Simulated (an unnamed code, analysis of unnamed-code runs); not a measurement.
# CsCaF3 (Pm-3m), nudged elastic band: Na_i hop between interstitial places (q = 0)

Wanted: path and barrier of a jump of Na in CsCaF3 (Pm-3m) at charge 0. The case: Na_i hop between interstitial places, in a cell of 40 host atoms with 1 Na put in.

Calculated with the unnamed code; plane-wave PAW DFT, PBEsol; nudged elastic band between two relaxed defect structures.

### 1. The structure

The cell holds 41 atoms: 8 Cs, 8 Ca, 24 F and 1 Na. Its edges and angles: a = 8.987 Å, b = 8.987 Å, c = 8.987 Å, α = 90.0°, β = 90.0°, γ = 90.0°. It derives from CsCaF3 (space group Pm-3m). Nearest the centre at fractional (1.000, 0.125, 0.125): Cs1 at 1.59 Å, F3 at 1.59 Å, Na41 at 1.59 Å, Ca2 at 2.75 Å, F5 at 2.75 Å, F4 at 2.75 Å, Ca22 at 2.75 Å, F25 at 2.75 Å.

The cell's shortest repeat is 9.0 Å.

### 2. Relaxation of the start point, charge 0

The ends come first: from an unrelaxed start the top is counted from too high an energy, and the barrier comes out too low. Small random displacements break the symmetry of the ideal sites, so that the defect can distort if it gains by it. The cell holds an odd number of electrons, so the run is spin-polarised with the moment held at 1 μB.

File q0_M1.start/input.yaml:

```yaml
crystal:
  lattice:
    - [8.98746522, 0.0, 0.0]
    - [0.0, 8.98746522, 0.0]
    - [0.0, 0.0, 8.98746522]
  atoms:
    - { symbol: Cs, position: [0.0, 0.0, 0.0] }
    - { symbol: Ca, position: [0.25, 0.25, 0.25] }
    - { symbol: F, position: [0.0, 0.25, 0.25] }
    - { symbol: F, position: [0.25, 0.0, 0.25] }
    - { symbol: F, position: [0.25, 0.25, 0.0] }
    - { symbol: Cs, position: [0.0, 0.0, 0.5] }
    - { symbol: Ca, position: [0.25, 0.25, 0.75] }
    - { symbol: F, position: [0.0, 0.25, 0.75] }
    - { symbol: F, position: [0.25, 0.0, 0.75] }
    - { symbol: F, position: [0.25, 0.25, 0.5] }
    - { symbol: Cs, position: [0.0, 0.5, 0.0] }
    - { symbol: Ca, position: [0.25, 0.75, 0.25] }
    - { symbol: F, position: [0.0, 0.75, 0.25] }
    - { symbol: F, position: [0.25, 0.5, 0.25] }
    - { symbol: F, position: [0.25, 0.75, 0.0] }
    - { symbol: Cs, position: [0.0, 0.5, 0.5] }
    - { symbol: Ca, position: [0.25, 0.75, 0.75] }
    - { symbol: F, position: [0.0, 0.75, 0.75] }
    - { symbol: F, position: [0.25, 0.5, 0.75] }
    - { symbol: F, position: [0.25, 0.75, 0.5] }
    - { symbol: Cs, position: [0.5, 0.0, 0.0] }
    - { symbol: Ca, position: [0.75, 0.25, 0.25] }
    - { symbol: F, position: [0.5, 0.25, 0.25] }
    - { symbol: F, position: [0.75, 0.0, 0.25] }
    - { symbol: F, position: [0.75, 0.25, 0.0] }
    - { symbol: Cs, position: [0.5, 0.0, 0.5] }
    - { symbol: Ca, position: [0.75, 0.25, 0.75] }
    - { symbol: F, position: [0.5, 0.25, 0.75] }
    - { symbol: F, position: [0.75, 0.0, 0.75] }
    - { symbol: F, position: [0.75, 0.25, 0.5] }
    - { symbol: Cs, position: [0.5, 0.5, 0.0] }
    - { symbol: Ca, position: [0.75, 0.75, 0.25] }
    - { symbol: F, position: [0.5, 0.75, 0.25] }
    - { symbol: F, position: [0.75, 0.5, 0.25] }
    - { symbol: F, position: [0.75, 0.75, 0.0] }
    - { symbol: Cs, position: [0.5, 0.5, 0.5] }
    - { symbol: Ca, position: [0.75, 0.75, 0.75] }
    - { symbol: F, position: [0.5, 0.75, 0.75] }
    - { symbol: F, position: [0.75, 0.5, 0.75] }
    - { symbol: F, position: [0.75, 0.75, 0.5] }
    - { symbol: Na, position: [0.0, 0.0, 0.25] }
basis:
  ecutwfc: 420
  xc_grid: 2
hamiltonian:
  xc: pbesol
kpoints:
  mp_grid: { grid: [1, 1, 1] }
magnetization:
  spin_polarized: true
  initial_magnetization: 1
  spin_locking: { lock_magnetization: hard }
scf:
  occupations: { method: fixed }
  max_iter: 80
output:
  forces: true
relax:
  f_tol: 0.02
  max_steps: 70
  random_displacement: { amplitude: 0.03, seed: 7483 }
```

Command:

```
> dft run input.yaml --threads 4 --pin off --max-ram 7536MiB --backend cpu --events-out ev --progress --plain --runs-dir out
```

Numbers of over 12 decimals in the logs are rounded to 6 here.

Output:

```text
[... repeated set-up lines and file paths are left out, and long positions are rounded to six places ...]
The last accepted step is kept in <dir> (removed where the run ends without a failure and the disk answers)
Engine: dft, aarch64-unknown-linux-gnu
Pseudopotentials: kind: paw
Pseudopotential: Cs, paw, valence charge 9, recommended cutoff 420 eV (normal), Cs.paw
Pseudopotential: Ca, paw, valence charge 10, recommended cutoff 420 eV (normal), Ca.paw
Pseudopotential: F, paw, valence charge 7, recommended cutoff 420 eV (normal), F.paw
Pseudopotential: Na, paw, valence charge 9, recommended cutoff 420 eV (normal), Na.paw
Functional definition: PBEsol
  exchange = pbesol_x
  correlation = pbesol_c
Crystal: 41 atoms, lattice volume = 725.958 Å³
Basis set: ecut = 420 eV, 14147 PW (Γ), exchange–correlation on 128×128×128 points (8 copies of the dense FFT grid, shifted against one another)
Bands: 206, of which v1, the nominal top of the filled ones, is band 165 counted from 1 (164 counted from 0)
Symmetry: 1 space group operations
k-points: 1
Non-local potential: Cs, projectors of the file, l = 0: 3, l = 1: 2, l = 2: 2, l = 3: 2
Non-local potential: Ca, projectors of the file, l = 0: 3, l = 1: 2, l = 2: 2
Non-local potential: F, projectors of the file, l = 0: 2, l = 1: 2, l = 2: 1
Non-local potential: Na, projectors of the file, l = 0: 3, l = 1: 2, l = 2: 1
PAW form: soft (Blöchl's): semilocal exchange-correlation on the pseudo side does not see the compensation charge
PAW frozen core: Cs, regenerated for the run's functional, and the local potential with it (the file was generated under x = pbe(κ = 0.804, μ = 0.219515), c = pbe(β = 0.066725))
PAW frozen core: Ca, regenerated for the run's functional, and the local potential with it (the file was generated under x = pbe(κ = 0.804, μ = 0.219515), c = pbe(β = 0.066725))
PAW frozen core: F, regenerated for the run's functional, and the local potential with it (the file was generated under x = pbe(κ = 0.804, μ = 0.219515), c = pbe(β = 0.066725))
PAW frozen core: Na, regenerated for the run's functional, and the local potential with it (the file was generated under x = pbe(κ = 0.804, μ = 0.219515), c = pbe(β = 0.066725))
PAW one-centre angular grid: Cs, 194 points (default); XC on 64 Gauss nodes
PAW one-centre angular grid: Ca, 110 points (default); XC on 64 Gauss nodes
PAW one-centre angular grid: F, 110 points (default); XC on 64 Gauss nodes
PAW one-centre angular grid: Na, 110 points (default); XC on 64 Gauss nodes
Initial density: superposition of atomic densities (chi_scale 0.1, normalization cell, long waves kept (reshape's long-wave potential 0.22 eV rms))
Starting moments: Σ|m| = 1 μB on 41 of 41 sites
Initial wavefunctions: pseudopotential atomic-orbital guess
Functional: x = pbesol(κ = 0.804, μ = 0.123457), c = pbesol(β = 0.046)
SCF iter   1: F=—  HF=-79849.485899 eV  |F-HF|=—  |Δ(HF+E_count)|=         —  Δρ=9.90e-2 (↑9.90e-2 ↓9.57e-2)  dr2=2.55e2  dr2_m=8.70e-2  M=1.000 μB ∫|m|=1.059 μB  β_m=0.30  ethr=3.10e-3  ⟨swp⟩=18.0  Hψ=2376  notcnv=0  defer=78
preconditioner: auto → Resta (q_TF=auto, 2.391 Å⁻¹)  ε∞=5.7  [insulator: Δε(μ)=0.323 eV  Ē_g=8.856 eV  n_scr=170 (ndim 8)  ℏωp=19.1 eV  f_vac=0.000  ε∞_Penn≈5.7]
spin=Collinear: Resta preconditioning applied to the charge; magnetization (m = ρ↑ − ρ↓) channel mixes plain (no charge-response kernel on spin).
SCF iter   2: F=—  HF=-79796.439589 eV  |F-HF|=—  |Δ(HF+E_count)|=    5.30e1  Δρ=2.23e-2 (↑2.18e-2 ↓2.23e-2)  dr2=2.34e1  dr2_m=1.98e-2  M=1.000 μB ∫|m|=1.006 μB  β_m=0.34  ethr=3.10e-3  ⟨swp⟩=6.0  Hψ=988  notcnv=0  defer=76
SCF iter   3: F=—  HF=-79791.209867 eV  |F-HF|=—  |Δ(HF+E_count)|=    5.23e0  Δρ=1.24e-2 (↑1.15e-2 ↓1.24e-2)  dr2=7.39e0  dr2_m=6.90e-3  M=1.000 μB ∫|m|=1.014 μB  β_m=0.65  ethr=3.10e-3  ⟨swp⟩=3.5  Hψ=781  notcnv=0  defer=70
SCF iter   4: F=—  HF=-79788.742703 eV  |F-HF|=—  |Δ(HF+E_count)|=    2.47e0  Δρ=4.99e-3 (↑4.99e-3 ↓4.97e-3)  dr2=5.00e-1  dr2_m=1.32e-3  M=1.000 μB ∫|m|=1.054 μB  β_m=0.65  ethr=2.24e-3  ⟨swp⟩=3.5  Hψ=798  notcnv=0  defer=79
SCF iter   5: F=—  HF=-79788.680402 eV  |F-HF|=—  |Δ(HF+E_count)|=   6.23e-2  Δρ=2.16e-3 (↑2.16e-3 ↓2.05e-3)  dr2=1.06e-1  dr2_m=4.49e-4  M=1.000 μB ∫|m|=1.054 μB  β_m=0.70  ethr=1.52e-4  ⟨swp⟩=3.0  Hψ=710  notcnv=0  defer=78
SCF iter   6: F=—  HF=-79788.679768 eV  |F-HF|=—  |Δ(HF+E_count)|=   6.34e-4  Δρ=6.70e-4 (↑6.70e-4 ↓6.56e-4)  dr2=1.31e-2  dr2_m=4.43e-5  M=1.000 μB ∫|m|=1.056 μB  β_m=0.76  ethr=3.23e-5  ⟨swp⟩=3.5  Hψ=661  notcnv=0  defer=79
SCF iter   7: F=—  HF=-79788.683046 eV  |F-HF|=—  |Δ(HF+E_count)|=   3.28e-3  Δρ=1.71e-4 (↑1.71e-4 ↓1.65e-4)  dr2=1.29e-3  dr2_m=2.34e-6  M=1.000 μB ∫|m|=1.059 μB  β_m=0.85  ethr=3.98e-6  ⟨swp⟩=3.5  Hψ=963  notcnv=0  defer=79
SCF iter   8: F=—  HF=-79788.684680 eV  |F-HF|=—  |Δ(HF+E_count)|=   1.63e-3  Δρ=5.91e-5 (↑5.91e-5 ↓5.25e-5)  dr2=1.30e-4  dr2_m=3.80e-7  M=1.000 μB ∫|m|=1.059 μB  β_m=0.90  ethr=3.91e-7  ⟨swp⟩=2.0  Hψ=745  notcnv=0  defer=79
SCF iter   9: F=—  HF=-79788.684670 eV  |F-HF|=—  |Δ(HF+E_count)|=   1.01e-5  Δρ=4.05e-5 (↑4.05e-5 ↓3.95e-5)  dr2=3.82e-5  dr2_m=5.95e-8  M=1.000 μB ∫|m|=1.059 μB  β_m=0.82  ethr=3.95e-8  ⟨swp⟩=2.5  Hψ=674  notcnv=0  defer=79
SCF iter  10: F=-79788.684660 eV  HF=-79788.684662 eV  |F-HF|=1.82e-6  |Δ(HF+E_count)|=   8.14e-6  Δρ=1.36e-5 (↑1.36e-5 ↓1.35e-5)  dr2=3.64e-6  dr2_m=1.41e-8  M=1.000 μB ∫|m|=1.059 μB  ethr=3.04e-9  ⟨swp⟩=2.5  Hψ=1398  notcnv=0
SCF 1 converged in 10 iterations: F = -79788.684660 eV  dr2 = 3.64e-6
  greatest PAW one-centre occupation: 1.006 electrons in one spin orbital (limit 2), on the Na atom at site 40 (counted from 0), in its partial waves of l = 1
relax step   1: F+E_penalty+E_count = -79788.68466018 eV  Δ(F+E_penalty+E_count) = +0.000e0 eV  max|allowed force component| = 5.793e0 eV/Å  Δτ_max = 0.0000 Å  (10 SCF iters, dr2 threshold 1.00e-5 eV, accepted)
[... the SCF cycles and remarks between the steps are left out from here to the last step ...]
relax step   2: F+E_penalty+E_count = -79790.49583237 eV  Δ(F+E_penalty+E_count) = -1.811e0 eV  max|allowed force component| = 2.587e0 eV/Å  Δτ_max = 0.1971 Å  (6 SCF iters, dr2 threshold 1.00e-4 eV, accepted)
relax step   3: F+E_penalty+E_count = -79791.22251614 eV  Δ(F+E_penalty+E_count) = -7.267e-1 eV  max|allowed force component| = 5.990e-1 eV/Å  Δτ_max = 0.1950 Å  (6 SCF iters, dr2 threshold 1.00e-4 eV, accepted)
relax step   4: F+E_penalty+E_count = -79791.30007287 eV  Δ(F+E_penalty+E_count) = -7.756e-2 eV  max|allowed force component| = 1.158e-1 eV/Å  Δτ_max = 0.1030 Å  (6 SCF iters, dr2 threshold 2.24e-5 eV, accepted)
relax step   5: F+E_penalty+E_count = -79791.30852701 eV  Δ(F+E_penalty+E_count) = -8.454e-3 eV  max|allowed force component| = 3.163e-2 eV/Å  Δτ_max = 0.0366 Å  (6 SCF iters, dr2 threshold 8.38e-7 eV, accepted)
SCF iter   1: F=—  HF=-79791.308339 eV  |F-HF|=—  |Δ(HF+E_count)|=         —  Δρ=3.47e-4 (↑3.47e-4 ↓3.29e-4)  dr2=2.13e-3  dr2_m=2.49e-6  M=1.000 μB ∫|m|=1.050 μB  β_m=0.30  ethr=5.01e-6  ⟨swp⟩=5.5  Hψ=777  notcnv=0  defer=79
SCF iter   2: F=—  HF=-79791.307897 eV  |F-HF|=—  |Δ(HF+E_count)|=   4.41e-4  Δρ=2.35e-4 (↑2.35e-4 ↓2.23e-4)  dr2=1.01e-3  dr2_m=1.25e-6  M=1.000 μB ∫|m|=1.050 μB  β_m=0.61  ethr=6.46e-7  ⟨swp⟩=1.0  Hψ=440  notcnv=0  defer=79
SCF iter   3: F=—  HF=-79791.307545 eV  |F-HF|=—  |Δ(HF+E_count)|=   3.52e-4  Δρ=2.47e-5 (↑2.40e-5 ↓2.47e-5)  dr2=1.16e-5  dr2_m=1.66e-8  M=1.000 μB ∫|m|=1.050 μB  β_m=0.69  ethr=3.06e-7  ⟨swp⟩=2.0  Hψ=660  notcnv=0  defer=78
SCF iter   4: F=—  HF=-79791.308813 eV  |F-HF|=—  |Δ(HF+E_count)|=   1.27e-3  Δρ=1.36e-5 (↑1.36e-5 ↓1.35e-5)  dr2=3.42e-6  dr2_m=2.67e-9  M=1.000 μB ∫|m|=1.050 μB  β_m=0.65  ethr=3.53e-9  ⟨swp⟩=2.5  Hψ=658  notcnv=0  defer=66
SCF iter   5: F=—  HF=-79791.308812 eV  |F-HF|=—  |Δ(HF+E_count)|=   5.54e-7  Δρ=2.75e-6 (↑2.65e-6 ↓2.75e-6)  dr2=3.43e-7  dr2_m=4.46e-10  M=1.000 μB ∫|m|=1.050 μB  β_m=0.78  ethr=1.04e-9  ⟨swp⟩=2.0  Hψ=657  notcnv=0  defer=66
SCF iter   6: F=-79791.308812 eV  HF=-79791.308812 eV  |F-HF|=7.44e-9  |Δ(HF+E_count)|=   4.07e-8  Δρ=1.19e-6 (↑1.15e-6 ↓1.19e-6)  dr2=2.48e-8  dr2_m=6.32e-11  M=1.000 μB ∫|m|=1.050 μB  ethr=3.04e-11  ⟨swp⟩=4.5  Hψ=1264  notcnv=0
SCF 6 converged in 6 iterations: F = -79791.308812 eV  dr2 = 2.48e-8
relax step   6: F+E_penalty+E_count = -79791.30881224 eV  Δ(F+E_penalty+E_count) = -2.852e-4 eV  max|allowed force component| = 1.181e-3 eV/Å  Δτ_max = 0.0084 Å  (6 SCF iters, accepted)
SCF converged after 6 iterations
Stability checked in part: among states of this total moment the steps that led to this state did not find it unstable. No probe was made; neither looks for a lower state of another moment (fixed_total_moment; see scf.lower_state_search)
Magnetization: 1.0000 μB (165.0000 up, 164.0000 down)
Absolute magnetization: 1.0539 μB (∫|ρ↑−ρ↓|, with the PAW one-centre terms)
Spin contamination: 0.0004 ħ² per cell (⟨S²⟩ above its minimum at these occupations)
Per-site moments (μB) at R_I (Å): [(0.00875637, 1.129125), (0.00288247, 0.913850), (0.00109547, 0.890869), [... 38 left out ...]
Free energy (F): -79791.308812 eV
Harris-Foulkes:  -79791.308812 eV  (|F-HF|=7.44e-9)
Internal energy: -79791.308812 eV  (E = F + TS)
E sigma→0 (E₀):  -79791.308812 eV
Fermi energy:    9.836933 (↑ 9.836933, ↓ 2.916621) eV
--- Per-component energies (eV) ---
  E_band       = -2103.790211
  E_kinetic    = 8470.259765
  E_local      = -24125.374455  (includes V_loc(G=0)·N_el)
  E_nonlocal   = 2653.245960
  E_hartree    = 9050.608177
  E_xc         = -4422.453948
  E_vxc        = -4893.241545  (∫ρ·V_xc dr)
  E_paw        = -51463.195959  (= ΣΔE_a)
  E_vpaw       = -2309.944994  (= ΣTr[D̂ρ^β])
  E_aug_tail   = 0.048739  (compensation charges beyond the density's cutoff)
  E_ewald      = -19957.624043
  E_core_change = 3.176952  (= ΣΔE_core)
  E_smearing   = -0.000000  (= −TS)
  E_closure    = -0.000000  (closes the sum)
  Σ components = -79791.308812   (vs F -79791.308812, Δ=0.00e0)
--- Forces (eV/Å), atoms counted from 1 ---
  atom   1  Cs    -0.00030525     0.00051792    -0.00068665
  atom   2  Ca     0.00047643     0.00006051    -0.00003400
  atom   3  F     -0.00008083    -0.00046043    -0.00038280
  atom   4  F     -0.00011149    -0.00015079    -0.00023987
  atom   5  F     -0.00012746    -0.00004218    -0.00006686
  [... 7 atoms left out ...]
  atom  13  F      0.00006812    -0.00044250     0.00005640
  [... 8 atoms left out ...]
  atom  22  Ca    -0.00003612    -0.00012744     0.00008560
  [... 1 atom left out ...]
  atom  24  F      0.00015085     0.00001154    -0.00010077
  atom  25  F      0.00009680    -0.00030631    -0.00017624
  [... 15 atoms left out ...]
  atom  41  Na     0.00034052    -0.00118107     0.00037257
  max |Σ_I F_I| component: 1.53e-5 eV/Å
--- Relaxed structure (6 steps of the walk, 6 accepted, 0 SCFs on fresh bases) ---
  F+E_penalty+E_count = -79791.30881224 eV   max|allowed force component| = 1.181e-3 eV/Å
  atoms:
    - { symbol: Cs, position: [3.12068232731677e-5, -0.000480, -0.054382] }
    - { symbol: Ca, position: [0.253428, 0.253646, 0.250318] }
    - { symbol: F, position: [-0.000142, 0.240930, 0.250537] }
    - { symbol: F, position: [0.240131, 0.000138, 0.250443] }
    - { symbol: F, position: [0.245885, 0.245903, 1.2874846485742364e-6] }
    [... 7 atoms left out ...]
    - { symbol: F, position: [-0.000149, 0.760163, 0.250253] }
    [... 8 atoms left out ...]
    - { symbol: Ca, position: [0.746287, 0.253671, 0.250311] }
    [... 1 atom left out ...]
    - { symbol: F, position: [0.759362, 0.000139, 0.250364] }
    - { symbol: F, position: [0.753940, 0.245993, 2.231162808233483e-6] }
    [... 15 atoms left out ...]
    - { symbol: Na, position: [-0.000279, 0.000631, 0.250181] }
```

Run time: 37 s. Hardware: 4 threads of Arm Neoverse V1, shared host; peak memory 1.1 GiB.

Step by step:

```csv
step,energy less that of the first step (eV),largest force component (eV/Å)
1,0.0000,5.7930
2,-1.8112,2.5870
3,-2.5379,0.5990
4,-2.6154,0.1158
5,-2.6239,0.0316
6,-2.6242,0.0012
```

The atoms that moved most (Å, from the sites as typed, ahead of the random displacement, the mean shift of all atoms taken out):

```csv
atom,dx,dy,dz,length
Cs1,0.001,-0.004,-0.491,0.491
Cs6,0.001,-0.004,0.490,0.490
F13,0.000,0.092,0.000,0.092
F4,-0.088,0.002,0.001,0.088
F24,0.085,0.002,0.001,0.085
F3,0.000,-0.081,0.002,0.081
Ca17,0.040,-0.041,0.000,0.057
Ca37,-0.039,-0.040,0.000,0.056
```

Neighbours of Na41 at the end:

```csv
atom,distance (Å)
F3,2.160
F24,2.160
F4,2.161
F13,2.161
Cs1,2.737
Cs6,2.738
Ca22,3.219
Ca2,3.220
Ca32,3.225
Ca12,3.226
```

Read from the output:

```yaml
free_energy: -79791.3088 eV
total_moment: 1 μB
integral_of_the_absolute_spin_density: 1.054 μB
spin_contamination: 4.27e-4
largest_move_from_the_ideal_geometry_of_this_structure_a_common_shift_of_the_far_atoms_taken_out: 0.4917 Å
```

The relaxation gained 2.624 eV and ended with a largest force component of 0.0012 eV/Å.

### 3. Relaxation of the end point, charge 0

The end point is relaxed in the same cell and settings, so that the two energies compare.

File q0_M1.end/input.yaml:

```yaml
crystal:
  lattice:
    - [8.98746522, 0.0, 0.0]
    - [0.0, 8.98746522, 0.0]
    - [0.0, 0.0, 8.98746522]
  atoms:
    - { symbol: Cs, position: [0.0, 0.0, 0.0] }
    - { symbol: Ca, position: [0.25, 0.25, 0.25] }
    - { symbol: F, position: [0.0, 0.25, 0.25] }
    - { symbol: F, position: [0.25, 0.0, 0.25] }
    - { symbol: F, position: [0.25, 0.25, 0.0] }
    - { symbol: Cs, position: [0.0, 0.0, 0.5] }
[... 1 atom line left out ...]
    - { symbol: F, position: [0.0, 0.25, 0.75] }
[... 2 atom lines left out ...]
    - { symbol: Cs, position: [0.0, 0.5, 0.0] }
[... 10 atom lines left out ...]
    - { symbol: Ca, position: [0.75, 0.25, 0.25] }
[... 1 atom line left out ...]
    - { symbol: F, position: [0.75, 0.0, 0.25] }
    - { symbol: F, position: [0.75, 0.25, 0.0] }
[... 15 atom lines left out ...]
    - { symbol: Na, position: [0.0, 0.25, 0.0] }
basis:
  ecutwfc: 420
  xc_grid: 2
hamiltonian:
  xc: pbesol
kpoints:
  mp_grid: { grid: [1, 1, 1] }
magnetization:
  spin_polarized: true
  initial_magnetization: 1
  spin_locking: { lock_magnetization: hard }
scf:
  occupations: { method: fixed }
  max_iter: 80
output:
  forces: true
relax:
  f_tol: 0.02
  max_steps: 70
  random_displacement: { amplitude: 0.03, seed: 7483 }
```

Output:

```text
[...]
Crystal: 41 atoms, lattice volume = 725.958 Å³
Basis set: ecut = 420 eV, 14147 PW (Γ), exchange–correlation on 128×128×128 points (8 copies of the dense FFT grid, shifted against one another)
Bands: 206, of which v1, the nominal top of the filled ones, is band 165 counted from 1 (164 counted from 0)
Symmetry: 1 space group operations
k-points: 1
[...]
Starting moments: Σ|m| = 1 μB on 41 of 41 sites
[...]
SCF iter   1: F=—  HF=-79849.446581 eV  |F-HF|=—  |Δ(HF+E_count)|=         —  Δρ=9.91e-2 (↑9.91e-2 ↓9.58e-2)  dr2=2.56e2  dr2_m=8.53e-2  M=1.000 μB ∫|m|=1.062 μB  β_m=0.30  ethr=3.10e-3  ⟨swp⟩=15.0  Hψ=2419  notcnv=0  defer=75
[...]
atom  25  F      0.00604507    -0.00247101    -0.00007999
  [... 15 atoms left out ...]
  atom  41  Na     0.00315708    -0.00045153    -0.00313247
  max |Σ_I F_I| component: 4.07e-5 eV/Å
--- Relaxed structure (6 steps of the walk, 6 accepted, 0 SCFs on fresh bases) ---
  F+E_penalty+E_count = -79791.30853192 eV   max|allowed force component| = 7.030e-3 eV/Å
  atoms:
    - { symbol: Cs, position: [0.000248, -0.054688, -0.000431] }
    - { symbol: Ca, position: [0.253419, 0.249955, 0.253998] }
    - { symbol: F, position: [-0.000197, 0.250130, 0.241461] }
    - { symbol: F, position: [0.246511, -0.000394, 0.246930] }
    - { symbol: F, position: [0.239980, 0.249354, 0.000497] }
    [... 7 atoms left out ...]
    - { symbol: F, position: [-2.706911199812447e-5, 0.750018, 0.253597] }
    [... 8 atoms left out ...]
    - { symbol: Ca, position: [0.746173, 0.250022, 0.254057] }
    [... 1 atom left out ...]
    - { symbol: F, position: [0.753426, -0.000285, 0.246756] }
    - { symbol: F, position: [0.758966, 0.250586, 0.000472] }
    [... 15 atoms left out ...]
    - { symbol: Na, position: [-0.000625, 0.249966, 0.001012] }
[key lines of the parts left out:]
SCF converged after 3 iterations
Magnetization: 1.0000 μB (165.0000 up, 164.0000 down)
Free energy (F): -79791.308532 eV
Fermi energy:    9.836343 (↑ 9.836343, ↓ 2.916677) eV
```

It took 37 s on 4 threads; peak memory 1.1 GiB; 2.4 min of CPU time.

The steps of the relaxation:

```csv
step,energy less that of the first step (eV),largest force component (eV/Å)
1,0.0000,6.8898
2,-1.8668,3.1137
3,-2.7149,0.9225
4,-2.8394,0.1718
5,-2.8498,0.0071
6,-2.8498,0.0070
```

The atoms that moved most (Å, from the sites as typed, ahead of the random displacement, the mean shift of all atoms taken out):

```csv
atom,dx,dy,dz,length
Cs1,0.003,-0.491,-0.007,0.491
Cs11,0.002,0.491,-0.003,0.491
F8,-0.001,-0.003,0.090,0.090
F5,-0.089,-0.005,0.002,0.089
F25,0.081,0.006,0.002,0.082
F3,-0.001,0.001,-0.079,0.079
Ca17,0.040,-0.001,-0.042,0.058
Ca37,-0.039,0.000,-0.041,0.057
```

Neighbours of Na41 at the end:

```csv
atom,distance (Å)
F25,2.161
F3,2.161
F5,2.162
F8,2.163
Cs11,2.738
Cs1,2.738
Ca22,3.217
Ca2,3.222
Ca27,3.224
Ca7,3.229
```

Numbers from this step:

```
free energy                                                                                       : -79791.3085 eV
total moment                                                                                      : 1 μB
integral of the absolute spin density                                                             : 1.054 μB
spin contamination                                                                                : 4.28e-4
largest move from the ideal geometry of this structure, a common shift of the far atoms taken out : 0.4916 Å
```

The relaxation gained 2.850 eV and ended with a largest force component of 0.0070 eV/Å. The end lies within 1 meV of the start.

(Continued in part 2 of 3.)

[Logs are printed without paths, hosts, clocks, repeated set-up lines and the standing remarks that a program may print on its own settings, such as how far it seeks lower states.]

[Hosts, paths, dates, database ids (printed as entryN), source tags and the programs' standing remarks are cut or masked in the printed files.]
